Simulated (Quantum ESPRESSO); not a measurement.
## MgS (Niningerite): pressure against volume, fitted and tested on a withheld row

System: MgS (Niningerite), 1 Mg and 1 S in the cell, space group Fm-3m. From the study “MgS (Niningerite): from strain to phonon shift”.

Method: DFT LDA, scalar-relativistic, plane waves, GBRV ultrasoft pseudopotentials (Quantum ESPRESSO 7.5). Settings shared by all rows: cutoff 55 Ry, 8×8×8 k-mesh, fixed occupations, SCF threshold 1.00e-12 Ry.

Each row is one run; the cell is scaled evenly and the fractional positions agree within 0.0002.

Computed values, one withheld (times on 4 MPI ranks of Arm Neoverse V2, shared host):

| volume (Å³/atom) | pressure (GPa) | time |
| --- | --- | --- |
| 15.845 | 5.90 | 4 s |
| 16.351 | ? | 5.5 s |
| 16.857 | 0.04 | 5.4 s |
| 17.363 | -2.29 | 5.7 s |
| 17.868 | -4.28 | 5.8 s |

**Question.** What pressure should the row at volume = 16.351 Å³/atom hold? Fit a suitable law to the other rows.

**Law.** The bulk modulus is B = −dP/d ln V, and it changes with volume, so the pressure is fitted as a parabola in u = ln(V/16.857). In symbols, P = c0 + c1 u + c2 u², with pressure in GPa.

**Fit.** Least squares on 4 rows gives c0 = 0.043491, c1 = -84.0801 and c2 = 169.679.

| volume (Å³/atom) | u | computed | fit | computed − fit |
| --- | --- | --- | --- | --- |
| 15.845 | -0.061912 | 5.90 | 5.899 | 0.001 |
| 16.857 | 0 | 0.04 | 0.043 | -0.003 |
| 17.363 | 0.029576 | -2.29 | -2.295 | 0.005 |
| 17.868 | 0.058245 | -4.28 | -4.278 | -0.002 |

At V = 16.857, where u = 0, the slope gives B = −dP/d ln V = 84.1 GPa. The fit crosses zero pressure at u = 5.2e-4, V = 16.87 Å³/atom.

**Prediction.** At volume = 16.351 Å³/atom, u = -0.030477, so the law predicts 2.764 GPa. The computed value is 2.74 GPa, 0.024 below the prediction (0.9 % of it). The row lies between fitted rows, so this is an interpolation.

[Hosts, paths, dates, database ids (printed as entryN), source tags and the programs' standing remarks are cut or masked in the printed files.]
